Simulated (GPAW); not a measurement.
# Bands by layer and vacuum level of monolayer CdCl2, part 4 of 4

How far below the vacuum do the levels of monolayer CdCl2 lie, and where along the normal do they sit? Spin–orbit coupling is left out of the bands unless a step names it.

GPAW 26.7.0; DFT, PBEsol, PAW datasets of GPAW, plane waves, scalar-relativistic.

So far, gap on the k-mesh (eV): step 2 (the crystal that the slab is cut from) 2.91.

### 4. Bands by layer (continued)

States with weight above 0.08 nearest the zero at M of the zone, within the window kept, -3.5 to 6.7 eV (levels that the program groups as degenerate share a row):

| E (eV) | weight, total | weight, top | weight, middle |
| --- | --- | --- | --- |
| -3.31 | 1.00 | 0.28 | 0.28 |
| -2.06 | 1.00 | 0.40 | 0.05 |
| -1.28 | 2.00 | 0.56 | 0.47 |
| -1.07 | 1.00 | 0.40 | 0.07 |
| -0.99 | 1.00 | 0.42 | 0.03 |
| 5.95 | 1.00 | 0.22 | 0.43 |
| 6.57 | 2.00 | 0.50 | 0.62 |

States with weight above 0.08 nearest the zero at Γ of the zone, within the window kept, -3.5 to 6.7 eV (levels that the program groups as degenerate share a row):

| E (eV) | weight, total | weight, top | weight, middle |
| --- | --- | --- | --- |
| -2.68 | 1.00 | 0.27 | 0.28 |
| -0.94 | 2.00 | 0.77 | 0.17 |
| -0.57 | 1.00 | 0.32 | 0.13 |
| 0.00 | 2.00 | 0.86 | 0.07 |
| 3.65 | 1.00 | 0.24 | 0.29 |
| 6.02 | 1.00 | 0.34 | 0.12 |

States with weight above 0.08 nearest the zero at X of the zone, within the window kept, -3.5 to 6.7 eV (levels that the program groups as degenerate share a row):

| E (eV) | weight, total | weight, top | weight, middle |
| --- | --- | --- | --- |
| -3.51 | 1.00 | 0.10 | 0.23 |
| -2.07 | 1.00 | 0.37 | 0.20 |
| -0.93 | 1.00 | 0.50 | 0.12 |
| -0.73 | 1.00 | 0.44 | 0.10 |
| -0.53 | 1.00 | 0.80 | 0.07 |
| -0.07 | 1.00 | 0.00 | 0.04 |
| 4.91 | 1.00 | 0.27 | 0.36 |

The largest force component on a free atom is 0.006 eV/Å, so the atoms are at rest for these settings too.

### 5. Before relaxation

The unrelaxed cell shows how much of the result comes from relaxation.

File run.py:

```python
import json
import numpy as np
from ase import Atoms
from ase.parallel import paropen
from gpaw import GPAW, PW, FermiDirac, Mixer, MixerDif, setup_paths

setup_paths.insert(0, '.')
atoms = Atoms(['Cl', 'Cd', 'Cl'],
              cell=[[4.077076, 0.0, 0.0], [0.0, 4.077076, 0.0], [0.0, 0.0, 17.874857]],
              scaled_positions=[[0.5, 0.0, 0.580416], [0.5, 0.5, 0.5], [0.0, 0.5, 0.419584]],
              pbc=(True, True, True))
params = dict(mode=PW(420),
              xc='PBEsol',
              kpts={'size': (6, 6, 1), 'gamma': True},
              occupations=FermiDirac(0.02),
              nbands=-8,
              maxiter=200,
              txt='gs.txt',
              mixer=Mixer(0.05, 8, 80))
atoms.calc = calc = GPAW(**params)
atoms.get_potential_energy()
ef = calc.get_fermi_level()
nk, ns = len(calc.get_ibz_k_points()), calc.get_number_of_spins()
out = dict(free=atoms.get_potential_energy(force_consistent=True), ef=ef, nel=calc.get_number_of_electrons(), cell=atoms.cell[:], frac=atoms.get_scaled_positions(wrap=False),
           eig=[[calc.get_eigenvalues(k, s) for k in range(nk)] for s in range(ns)], forces=atoms.get_forces(apply_constraint=False))
out['v'] = calc.get_electrostatic_potential().mean(axis=(0, 1))
out['site_potential'] = calc.get_atomic_electrostatic_potentials()
dos = calc.dos(shift_fermi_level=False)
e = ef + np.arange(-30, 12, 0.05)
out['e'], out['dos'] = e - ef, dos.raw_dos(e, width=0.12)
kpts = [[0.5, 0.5, 0.0], [0.475, 0.475, 0.0], [0.45, 0.45, 0.0], [0.425, 0.425, 0.0], ..., [0.5, 0.464286, 0.0]]  # list cut here
bands = calc.fixed_density(kpts=kpts, symmetry='off', txt='bands.txt', convergence={'bands': -2})
out['band_e'] = [[bands.get_eigenvalues(k, s) for k in range(len(kpts))] for s in range(ns)]
bands.write('bands.gpw', mode='all')
with paropen('out.json', 'w') as f:
    json.dump(out, f, default=lambda a: a.tolist())
```

The run is started by

```console
$ gpaw-setup -f PBEsol Cl > setup.log
$ gpaw-setup -f PBEsol Cd > setup.log
$ OMP_NUM_THREADS=1 mpirun -n 4 gpaw python run.py > run.log
```

Numbers of over 12 decimals in the logs are rounded to 6 here.

The log of the run:

```text
__  _  _
 | _ |_)|_||  |
 |__||  | ||/\| - 26.7.0

units:  Angstrom and eV
cores:  4
OpenMP: True

Versions:

Paths:

Git-hashes:

OMP_NUM_THREADS: 1

Environment variables:
  GPAW_CPUPY:          False
  GPAW_DEBUG:          False
  GPAW_MPI_BACKEND:    cgpaw
  GPAW_MPI_OPTIONS:    None
  GPAW_NO_C_EXTENSION: False
  GPAW_NO_GPU_MPI:     False
  GPAW_TRACE:          False
  GPAW_USE_GPUS:       False

Input parameters:
  mode=PW(ecut=420.0),
  kpts=MonkhorstPack(size=(6, 6, 1), gamma=True),
  maxiter=200,
  mixer=Pulay(name='pulay', nmaxold=8, beta=0.05, weight=80, sigma=0.015, g_ss=None),
  nbands=-8,
  occupations=Occupations(name='fermi-dirac', width=0.02, fixmagmom=False),
  xc=XC(name='PBEsol')

Diagonalizing LCAO Hamiltonian
Converting LCAO to pw mode
    .---------.
   /|         |
  / |         |
 *  |         |
 |  |         |
 |  |         |
 |  |         |
 |  |         |
 |  |         |
 |  |         |
 |  |         |
 |  |         |
 |  | Cld     |
 |  |         |
 | Cl         |
 |  |         |
 |  |         |
 |  |         |
 |  |         |
 |  |         |
 |  |         |
 |  |         |
 |  .---------.
 | /         /
 |/         /
 *---------*

Atoms  # Å, Bohr magnetons
|   | symbol |        x |        y |         z |    initial magnetic moments |
|---|--------|----------|----------|-----------|-----------------------------|
| 0 |     Cl | 2.038538 | 0.000000 | 10.374853 | ( 0.0000,  0.0000,  0.0000) |
| 1 |     Cd | 2.038538 | 2.038538 |  8.937428 | ( 0.0000,  0.0000,  0.0000) |
| 2 |     Cl | 0.000000 | 2.038538 |  7.500004 | ( 0.0000,  0.0000,  0.0000) |

Unit cell  # Å
| periodic |        x |        y |         z |   lengths |    angles |
|----------|----------|----------|-----------|-----------|-----------|
|      yes | 4.077076 | 0.000000 |  0.000000 |  4.077076 | 90.000000 |
|      yes | 0.000000 | 4.077076 |  0.000000 |  4.077076 | 90.000000 |
|      yes | 0.000000 | 0.000000 | 17.874857 | 17.874857 | 90.000000 |

Number of symmetries: 8
Symmetry operations  # r_c * U_cc + t_c -> r_c
|   | kind |            matrix            |
|---|------|------------------------------|
| 0 |  E   |  1, 0, 0,  0, 1, 0,  0, 0, 1 |
| 1 |  σ   |  1, 0, 0,  0,-1, 0,  0, 0, 1 |
| 2 |  C2  |  0, 1, 0,  1, 0, 0,  0, 0,-1 |
| 3 |  S4  |  0, 1, 0, -1, 0, 0,  0, 0,-1 |
| 4 |  S4  |  0,-1, 0,  1, 0, 0,  0, 0,-1 |
| 5 |  C2  |  0,-1, 0, -1, 0, 0,  0, 0,-1 |
| 6 |  σ   | -1, 0, 0,  0, 1, 0,  0, 0, 1 |
| 7 |  C2  | -1, 0, 0,  0,-1, 0,  0, 0, 1 |

BZ-sampling:
  Number of BZ points: 36
  Number of IBZ points: 10

  Monkhorst-Pack size: [6, 6, 1]
  Monkhorst-Pack shift: [0.083333, 0.083333, 0.0]

K-points  # in reciprocal-cell coordinates
|   |                                coordinates |     weight |
|---|--------------------------------------------|------------|
| 0 | (  0.00000000,   0.00000000,   0.00000000) | 0.02777778 |
| 1 | (  0.16666667,   0.00000000,   0.00000000) | 0.11111111 |
| 2 | (  0.16666667,   0.16666667,   0.00000000) | 0.11111111 |
| 3 | (  0.33333333,   0.00000000,   0.00000000) | 0.11111111 |
| 4 | (  0.33333333,   0.16666667,   0.00000000) | 0.22222222 |
| 5 | (  0.33333333,   0.33333333,   0.00000000) | 0.11111111 |
| 6 | (  0.50000000,   0.00000000,   0.00000000) | 0.05555556 |
| 7 | (  0.50000000,   0.16666667,   0.00000000) | 0.11111111 |
| 8 | (  0.50000000,   0.33333333,   0.00000000) | 0.11111111 |
| 9 | (  0.50000000,   0.50000000,   0.00000000) | 0.02777778 |

Plane wave coefficients: 5851
Cutoff: 420.0 eV

Spin-components: 1 (collinear spins)
Bands:           21
Projectors:      16
Spin-degeneracy: 2
Datatype:        complex128

  Storage: CPU
  Wave functions: 19_659_360 bytes (4_914_840 per core)
  Projectors: 21_531_680 bytes (5_382_920 per core)

Parallelization:
  kpt:    2
  domain: 2
  band:   1

Density:
  Valence electrons: 26.0
  Components: 1
  Grid points: [20 20 90]
  Charge: 0.0  # |e|

Potential:
  Grid points: [20 20 90]

species:
  Cl:
    name:    Chlorine
    Z:       17.0
    valence: 7
    core:    10
    charge:  0.0  # [|e|]
    compensation charges:
      type: gauss
      rc: 0.25  # [Å]
      lmax: 2
    cutoffs:
      filter: 1.40  # [Å]
      core: 1.49  # [Å]
    projectors
    | kind |    occ | energy [eV] | rcut [Å] |
    |------|--------|-------------|----------|
    |   3s |  2.000 |     -20.615 |    0.794 |
    |   3p |  5.000 |      -8.561 |    0.794 |
    |    s |        |       6.597 |    0.794 |
    |    p |        |      18.651 |    0.794 |
    |    d |        |       0.000 |    0.794 |

    Using partial waves for Cl as LCAO basis

  Cd:
    name:    Cadmium
    Z:       48.0
    valence: 12
    core:    36
    charge:  0.0  # [|e|]
    compensation charges:
      type: gauss
      rc: 0.38  # [Å]
      lmax: 2
    cutoffs:
      filter: 2.12  # [Å]
      core: 2.62  # [Å]
    projectors
    | kind |    occ | energy [eV] | rcut [Å] |
    |------|--------|-------------|----------|
    |   5s |  2.000 |      -5.696 |    1.191 |
    |   5p |  0.000 |      -1.145 |    1.228 |
    |   4d | 10.000 |     -11.735 |    1.164 |
    |    s |        |      21.516 |    1.191 |
    |    p |        |      26.066 |    1.228 |
    |    d |        |      15.476 |    1.164 |

    Using partial waves for Cd as LCAO basis

Reference energy: -177174.518728  # eV

eigensolver:
  PPCG
  Converge bands: occupied
  niter=2

density mixing:
  Pulay-Mixer
  Linear mixing parameters: 0.05
  Old densities: 8
  Fourier metric: weight=80, sigma=0.015

occupation numbers:
  Fermi-Dirac:
    width: 0.0200  # eV

poisson solver:
  ecut: 3360.0  # eV

xc functional:
  name: PBEsol with 2 nearest neighbor stencil

Initialization done in: 0.976 s

convergence criteria:
- Maximum [total energy] change in last 3 cyles: 0.0005 eV / valence electron
- Maximum integral of absolute [dens]ity change: 0.0001 electrons / valence electron
- Maximum integral of absolute [eigenst]ate change: 4e-08 eV^2 / valence electron
maximum number of iterations: 200

SCF iterations
|iter     |     time |      energy | eigst |  dens |
|---------|----------|-------------|-------|-------|
|iter:   1|       0s |   -8.894246 | -0.62 |       |
|iter:   2|       1s |   -8.747834 | -1.84 | -1.19 |
|iter:   3|       2s |   -8.237399 | -1.41 | -1.23 |
|iter:   4|       2s |   -8.217693 | -2.26 | -1.49 |
|iter:   5|       3s |   -8.190279 | -2.44 | -1.58 |
|iter:   6|       3s |   -8.189032 | -3.77 | -2.21 |
|iter:   7|       4s |   -8.187574c| -3.33 | -2.28 |
|iter:   8|       4s |   -8.186836c| -4.11 | -2.66 |
|iter:   9|       5s |   -8.186877c| -5.03 | -2.89 |
|iter:  10|       6s |   -8.186805c| -5.21 | -3.15 |
|iter:  11|       6s |   -8.186804c| -5.90 | -3.58 |
|iter:  12|       7s |   -8.186800c| -6.03 | -3.62 |
|iter:  13|       7s |   -8.186800c| -7.47c| -4.20c|

Converged in 13 steps
SCF loop duration: 7.375 s (0.567 s/step)
Energy contributions relative to reference atoms: (reference = -177174.518728)

Energy contributions:
  Kinetic:          19.267981
  Coulomb:         -18.170421
  Zero:              0.107855
  External:          0.000000
  Xc:               -9.392215
  Entropy:          -0.000000
  Spinorbit:         0.000000
  ----------------------------
  Free energy:      -8.186800
  Extrapolated:     -8.186800

dipole moment: (-15.276298, -15.276298, -0.000021)  # |e|*Ang

Fermi level: -3.599
Eigenvalues  # (at kpt = [0.000, 0.000, 0.000])
| band index |      eig [eV] | occ [0-2] |
|------------|---------------|-----------|
|          0 |       -18.731 |     2.000 |
|        ... |               |           |
|          5 |       -11.729 |     2.000 |
|          6 |       -11.538 |     2.000 |
|          7 |        -7.753 |     2.000 |
|          8 |        -6.619 |     2.000 |
|          9 |        -6.619 |     2.000 |
|         10 |        -5.870 |     2.000 |
|         11 |        -5.619 |     2.000 |
|         12 |        -5.619 |     2.000 |
|         13 |        -1.999 |     0.000 |
|         14 |         0.288 |     0.000 |
|         15 |         1.972 |     0.000 |
|         16 |         2.203 |     0.000 |
|         17 |         2.787 |     0.000 |
|         18 |         3.494 |     0.000 |
|         19 |         4.108 |     0.000 |
|         20 |         4.108 |     0.000 |

Gap: 3.620 eV
Transition (v -> c):
  (s=0, k=0, n=12, [0.00, 0.00, 0.00]) -> (s=0, k=0, n=13, [0.00, 0.00, 0.00])
No difference between direct/indirect transitions

Forces  # eV/Ang
|       x |       y |        z |
|---------|---------|----------|
| 0.00000 | 0.00000 | -0.16083 |  # Cl   0
| 0.00000 | 0.00000 |  0.00000 |  # Cd   1
| 0.00000 | 0.00000 |  0.16083 |  # Cl   2

Force computation time: 0.062  # s
```

The job ended after 47 s (4 MPI ranks of Arm Neoverse V1, shared host; 3.1 min of CPU time).

Numbers from this step:

```
free energy                                                         : -8.187 eV
Fermi energy                                                        : -3.599 eV
gap on the k-mesh                                                   : 3.620 eV
ionisation potential, upper face                                    : 7.931 eV
upper vacuum level less the lowest empty level (Kohn–Sham affinity) : 4.311 eV
ionisation potential, lower face                                    : 7.931 eV
```

A(k,E), total over k along the path and E. Zero: valence-band maximum.

Ten even steps from '0' (0.02 eV⁻¹) to '9' (4.21 eV⁻¹), each cell a mean:
```
653000003200000131000000000356
321000000132223200000000000123
012331000000100000000000133210
000001310000000000001223100000
000000023100000023322100000000
000000000233233310000000000000
000000000000100000000000000000
000000000000000000000000000000
000000000000000000000000000000
000000000000000000000000000000
000000000000000000000000000000
000000000111221111000000000000
112345789999999998877766543211
999875432346664445667777678999
655556666532123333322234676656
122211000123332100111111001111
000001333210001232100000000000
233332000000000000233333333332
100000000000000000000000000001
000000000000000000000000000000
000000000000000000000000000000
111000000000000000000000000111
```
Columns: k along the path (Å⁻¹) from 0 to 2.63; rows upwards: E (eV) from -5.68 to 6.98.

Peaks of A(k,E) at the labelled points: for each region the eleven nearest the zero at most, each over 6 % of that point's highest, and the highest may be left out; weight and spread sum the levels within three half widths or 0.3 eV, so near peaks share levels. Peaks of the spectral function, the first 40 of 54 rows:

| point | weight on | E (eV) | A (1/eV) | weight near the peak | rms spread of levels (eV) |
| --- | --- | --- | --- | --- | --- |
| M | total | -3.36 | 4.013 | 1 | 0 |
| M | total | -1.66 | 4.164 | 1 | 0 |
| M | total | -1.08 | 8.423 | 3 | 0.128 |
| M | total | -0.82 | 5.21 | 4 | 0.198 |
| M | total | -0.62 | 4.798 | 2 | 0.099 |
| M | total | 5.98 | 4.024 | 1 | 0 |
| M | total | 6.9 | 7.96 | 2 | 0 |
| M | top | -3.36 | 1.041 | 0.259 | 0 |
| M | top | -1.66 | 1.561 | 0.38 | 0 |
| M | top | -1.08 | 2.285 | 0.899 | 0.133 |
| M | top | -0.82 | 1.871 | 1.292 | 0.199 |
| M | top | -0.62 | 1.844 | 0.764 | 0.099 |
| M | top | 5.98 | 0.9 | 0.223 | 0 |
| M | top | 6.9 | 1.94 | 0.487 | 0 |
| M | middle | -3.36 | 1.121 | 0.279 | 0 |
| M | middle | -1.66 | 0.299 | 0.063 | 0 |
| M | middle | -1.08 | 2.174 | 0.632 | 0.095 |
| M | middle | -0.82 | 0.572 | 0.679 | 0.143 |
| M | middle | -0.64 | 0.31 | 0.14 | 0.094 |
| M | middle | 5.98 | 1.693 | 0.423 | 0 |
| M | middle | 6.9 | 2.398 | 0.602 | 0 |
| Γ | total | -2.14 | 4.023 | 1 | 0 |
| Γ | total | -1 | 8.076 | 2 | 0 |
| Γ | total | -0.24 | 4.789 | 3 | 0.119 |
| Γ | total | 0 | 8.383 | 3 | 0.119 |
| Γ | total | 3.62 | 3.996 | 1 | 0 |
| Γ | total | 5.9 | 3.977 | 1 | 0 |
| Γ | top | -2.14 | 1.05 | 0.26 | 0 |
| Γ | top | -1 | 2.822 | 0.699 | 0 |
| Γ | top | -0.24 | 1.482 | 1.082 | 0.112 |
| Γ | top | 0 | 3.272 | 1.082 | 0.112 |
| Γ | top | 3.62 | 0.883 | 0.221 | 0 |
| Γ | top | 5.9 | 1.321 | 0.333 | 0 |
| Γ | middle | -2.14 | 1.206 | 0.302 | 0 |
| Γ | middle | -1 | 0.957 | 0.236 | 0 |
| Γ | middle | -0.26 | 0.762 | 0.287 | 0.122 |
| Γ | middle | 0 | 0.5 | 0.287 | 0.122 |
| Γ | middle | 3.62 | 1.213 | 0.304 | 0 |
| Γ | middle | 5.9 | 0.507 | 0.128 | 0 |
| X | total | -3.2 | 4.01 | 1 | 0 |

From the valence-band maximum. The planar mean, electrostatic potential by z:

| z (Å) | planar mean, electrostatic potential (eV) |
| --- | --- |
| 0 | 7.93 |
| 1 | 7.93 |
| 2 | 7.93 |
| 3 | 7.93 |
| 4 | 7.93 |
| 5 | 7.93 |
| 6 | 7.76 |
| 7 | 2.92 |
| 8 | 0.374 |
| 9 | -5.44 |
| 10 | -1.03 |
| 11 | 4.57 |
| 12 | 7.82 |
| 13 | 7.93 |
| 14 | 7.93 |
| 15 | 7.93 |
| 16 | 7.93 |
| 17 | 7.93 |

The DOS has structure finer than the step of the table below, so its rows give means over 0.5 eV, whole bins alone (the curve runs from -14.4 to 7.92 eV). Peaks (eV: height): -12.88: 14.4, -5.98: 21.6, -2.88: 3.30, -1.58: 5.97, -0.58: 8.91.

Table of DOS by E, zero at the valence-band maximum; means over each step:

| E (eV) | DOS (states/eV/cell) |
| --- | --- |
| -14.0 | 0 |
| -13.5 | 0.0580 |
| -13.0 | 7.44 |
| -12.5 | 0.504 |
| -12.0 | 0 |
| -11.5 | 0 |
| -11.0 | 0 |
| -10.5 | 0 |
| -10.0 | 0 |
| -9.5 | 0 |
| -9.0 | 0 |
| -8.5 | 0 |
| -8.0 | 0 |
| -7.5 | 0 |
| -7.0 | 3.9e-4 |
| -6.5 | 5.06 |
| -6.0 | 14.5 |
| -5.5 | 0.394 |
| -5.0 | 0 |
| -4.5 | 0 |
| -4.0 | 0 |
| -3.5 | 0.451 |
| -3.0 | 2.34 |
| -2.5 | 0.937 |
| -2.0 | 0.549 |
| -1.5 | 4.00 |
| -1.0 | 4.56 |
| -0.5 | 7.60 |
| 0.0 | 3.56 |
| 0.5 | 0.00423 |
| 1.0 | 0 |
| 1.5 | 0 |
| 2.0 | 0 |
| 2.5 | 0 |
| 3.0 | 3.0e-5 |
| 3.5 | 0.105 |
| 4.0 | 0.504 |
| 4.5 | 0.998 |
| 5.0 | 1.31 |
| 5.5 | 0.700 |
| 6.0 | 0.527 |
| 6.5 | 0.463 |
| 7.0 | 1.55 |
| 7.5 | 3.49 |

Levels are drawn here with a half width of 0.08 eV, so heights of A(k,E) don't compare between steps with other widths.

Side by side:

| quantity | this run | base run | difference |
| --- | --- | --- | --- |
| ionisation potential, upper face (eV) | 7.9314 | 7.8463 | 0.0851 |
| upper vacuum level less the lowest empty level (Kohn–Sham affinity) (eV) | 4.3114 | 4.1922 | 0.119 |
| gap on the k-mesh (eV) | 3.6200 | 3.6541 | -0.0341 |

One result that differs is the upper vacuum level less the lowest empty level (Kohn–Sham affinity), 4.31 eV against 4.19 eV.

### 6. Results

| Property | Result |
| --- | --- |
| ionisation potential | 7.85 eV |
| electron affinity (Kohn–Sham) | 4.19 eV |

**Reading.** The valence top of monolayer CdCl2 lies 7.85 eV below the vacuum and the lowest empty level 4.19 eV. The gap on the path is direct at Γ. The scalar-relativistic gap is 0.75 eV wider than in the crystal as given, the usual direction, since the bands that disperse along the stacking narrow in few sheets; relaxation of the sheet may add to it. With the starting cell and positions, the ionisation potential moves from 7.85 to 7.93 eV. The structure comes from a computed Materials Project entry, not from a measurement. Spin–orbit coupling is left out, which matters for the heavy atoms here. The affinity uses the Kohn–Sham gap, which is too small, so the true affinity is lower and the true ionisation potential usually higher.

[Logs are printed without paths, hosts, clocks, repeated set-up lines and the standing remarks that a program may print on its own settings, such as how far it seeks lower states.]

[Hosts, paths, dates, database ids (printed as entryN), source tags and the programs' standing remarks are cut or masked in the printed files.]

[Maps of the electrostatic potential energy from the unnamed code leave out the sawtooth potential of an applied field or a dipole correction, so their vacuum need not be flat; work functions include it.]
